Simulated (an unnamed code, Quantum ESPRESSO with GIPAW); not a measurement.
# KHF2: from the crystal structure to its NMR spectrum, part 2 of 2

What would the 1H NMR spectrum of KHF2 look like, and which site gives which line?

Quantum ESPRESSO with GIPAW; LDA.

So far. Step 3 (Magnetic response): An axis of order three or more runs through K, so two principal values coincide and the skew is ±1. In this run the largest span is that of F (site symmetry m2m), with principal values 265.3, 277.8 and 348.8 ppm. On F the most shielded direction lies along its short bond to H: a field along the bond can't mix the bonding orbital with those across it, so the paramagnetic term is smallest there.

## 4. Electric field gradients (continued)

Level of this step: DFT, LDA, plane-wave PAW, default files, scalar-relativistic, field gradients (unnamed code).

The same from gipaw.x, job efg, which warns that it leaves out the neighbours' augmentation charge. V_zz in 10²¹ V/m²:

```csv
site,unnamed code,gipaw.x,"η_Q, first","η_Q, second"
K,0.152,0.131,0.00,0.00
F,8.778,9.283,0.04,0.04
H,1.213,4.978,0.02,0.01
```

Among gradients over 0.05 the ratio is farthest from one on H, by 310 %; the first column is used below.

Among nuclei of half-integer spin the second-order effect is largest for 39K on K (spin 3/2, C_Q 0.22 MHz): at 9.4 T it moves the centre of gravity of the MAS line by -3.5 ppm from δ_iso, and by a quarter of that at twice the field, by δ_Q = −(3/40)(C_Q/ν0)²(1 + η²/3)[I(I+1) − 3/4]/[I²(2I−1)²] × 10⁶ ppm with ν0 = 18.7 MHz.

## 5. NMR parameters by site

Spectra are read against a reference compound, and shifts rise as shieldings fall. A slope other than one corrects for the functional's tendency to overstate or understate differences of shielding. For ¹H and ⁷Li, with little paramagnetic shielding, slope and scatter come mostly from geometry, vibration and the shape term.

To turn shieldings into shifts, lines fitted to measured solids are used. 1H: δ = (29.11 − σ) / 1.186, zero at TMS, fitted to 8 measured values, from Ca(OH)2, CsH2PO4, LiBH4, LiH, MgH2, NaH and NaOH, with a scatter of 0.63 ppm r.m.s., with σ taken with the shape term of a sphere (7.9 ppm here). Kinds of site that fitted badly were split off after the misses were seen, so the scatter is that of the points kept.

Covalently bonded atoms count as neighbours within 1.18 times the sum of their radii. Otherwise a cation's neighbours lie within 1.2 times its shortest bond (1.3 for large cations, each anion's radius taken off where they differ), and an anion's are the cations that count it.

```csv
site,atom no.,atoms in cell,surroundings,bonds (Å),δ_iso (ppm),C_Q (MHz),η_Q
K,1,2,KF8,2.772,-,0.22,0.00
F,3,4,bound to H and 4 K,1.13 to 2.77,-,-,-
H,7,2,centred between two F,1.129,13.04,0.084,0.02
```

Simulated spectrum: 1H MAS at 25 kHz, 14.1 T (600.3 MHz), lines broadened by 0.5 ppm; rigid lattice, with dipolar and J couplings left out. Its lines over 1.5 % of the strongest:

```csv
δ (ppm),area
54.68,0.03
13.04,1.00
-28.61,0.03
```

Spinning sidebands lie 41.6 ppm apart.

Simulated spectrum: 19F MAS at 25 kHz, 20 T (801.6 MHz), lines broadened by 2 ppm; the axis counts ppm from the isotropic position of F, as −Δσ; rigid lattice, with dipolar and J couplings left out. Its lines over 1.5 % of the strongest:

```csv
offset (ppm),area
62.4,0.02
31.2,0.26
0.0,1.00
-31.2,0.16
-62.4,0.06
```

Spinning sidebands lie 31.2 ppm apart.

## 6. Result

Each row names what was changed: another mesh tests the sampling of the zone; another functional shows how far the paramagnetic term hangs on the exchange-correlation form; GIPAW's default projectors test the reconstruction.

Changes of σ_iso (ppm) against the run above (LDA, cutoffs 55 and 330 Ry, mesh 4×4×4).

```csv
run,f-sum miss,K,F,H
mesh 5×5×5,0.012,+0.0,+0.0,-0.00
Wu-Cohen,0.012,+17.5,+11.3,+0.31
GIPAW's own projectors,0.012,+0.4,-0.5,-0.00
```

The largest move is +17.5 ppm, on K, from Wu-Cohen.

## 7. What goes wrong with a poor setting

For contrast, the same job on a spoilt input.

nmr.in reads:

```
&inputgipaw
  job = 'nmr'
  prefix = 'x'
  tmp_dir = './tmp/'
  restart_mode = 'from_scratch'
  verbosity = 'low'
  q_gipaw = 1
  spline_ps = .true.
  conv_threshold = 1.0d-14
  use_nmr_macroscopic_shape = .false.
  pawproj(1) = .true.
  pawproj(2) = .true.
  pawproj(3) = .true.
/
```

On the command line:

```sh
$ mpirun -np 4 gipaw.x -in nmr.in > nmr.out
```

Log:

```text
[banner, memory and clock lines left out]
[a note of our patched build left out]

     Parallelizing q-star over 1 images

     IMPORTANT: XC functional enforced from input :
     Exchange-correlation= PZ
                           (   1   1   0   0   0   0   0)
     Any further DFT definition will be discarded
     Please, verify this is what you really want

     Check: negative core charge=   -0.000003
[...]
projs nearly linearly dependent: l=0  n1,n2= 1, 2  s=  0.99585942
[...]
projs nearly linearly dependent: l=0  n1,n2= 1, 2  s=  0.99970451
[...]
alpha_pv=     50.3534 eV

     spline_ps is .false., expect some extrapolation errors

     q-space interpolation up to    66.00 Rydberg

     GIPAW job: nmr
     NMR macroscopic correction: no
[...]
Computing the magnetic susceptibility     isolve=0    ethr=  0.1000E-13
     Starting from scratch
     k-point #    1 of    13      pool #  1
[...]
ATTENTION: ik=   6  ibnd= 14  eigenvalues differ too much!
[...]
Total NMR chemical shifts in ppm: ---------------------------------------
     (adopting the Simpson convention for anisotropy and asymmetry)-----------

     Atom  1  K   pos: (  0.000000  0.000000  0.970992)  Total sigma:         912.20
[...]
K       1    anisotropy:    -12.04    eta:    0.0000
[...]
Atom  2  K   pos: (  0.000000  0.000000  0.323664)  Total sigma:         912.20
[...]
Atom  3  F   pos: (  0.151773  0.387192  0.647328)  Total sigma:         126.82
[...]
F       3    anisotropy:     34.10    eta:    0.9971
[...]
Atom  4  F   pos: (  0.387192 -0.151773  0.647328)  Total sigma:         126.82
[...]
Atom  5  F   pos: (  0.387192  0.151773  0.000000)  Total sigma:         126.82
[...]
Atom  6  F   pos: (  0.151773  0.690737  0.000000)  Total sigma:         126.82
[...]
Atom  7  H   pos: (  0.538965  0.000000  0.000000)  Total sigma:           5.09
[...]
H       7    anisotropy:     30.45    eta:    0.0243
[...]
Atom  8  H   pos: (  0.000000  0.538965  0.000000)  Total sigma:           5.09
[...]
```

The run ends without an error, but the fault (a field wave vector far too long) moves σ_iso of K by -272.9 ppm (both without the shape term); the f-sum rule is missed by 0.54 electrons. Its numbers are not to be used. The field is then no longer uniform over the cell, and the limit q → 0 is not reached.

## 8. Results

| Property | Result |
| --- | --- |
| 1H shift | 13.04 ppm |
| 2H size of C_Q | 0.084 MHz |
| 19F shielding without shape term | 297.3 ppm |
| 39K shielding without shape term | 1185.1 ppm |
| 39K size of C_Q | 0.22 MHz |

1H has one site (centred between two F), with isotropic shift 13.04 ppm. Going to mesh 5×5×5 changes no isotropic shielding by more than 0.026 ppm, so the main run is converged in that respect. A higher cutoff was not carried through on these files. The largest change with the functional is 17.5 ppm in absolute shielding; part of that drops out once each functional has its own reference line. Hydrogen's values are less sure: spans of ¹H carry errors of some ppm on PAW files, the bulk susceptibility matters on its narrow scale, and it is treated as a fixed classical nucleus at 0 K. This build of gipaw.x prints that it is not audited and that its numbers are no references by themselves. It also reports spline_ps as false although the input sets it; why was not traced.

[Banner, clock, file and message-heading lines were taken out of the pw.x and gipaw.x logs.]

[Logs are printed without paths, hosts, clocks, repeated set-up lines and the standing remarks that a program may print on its own settings, such as how far it seeks lower states.]

[Hosts, paths, dates, database ids (printed as entryN), source tags and the programs' standing remarks are cut or masked in the printed files.]

[Where no reference line passes its bar on scatter, no shift is given, so a measured shift of this compound may stand uncompared.]

[This study's Quantum ESPRESSO runs used a patched development version (8.0dev).]
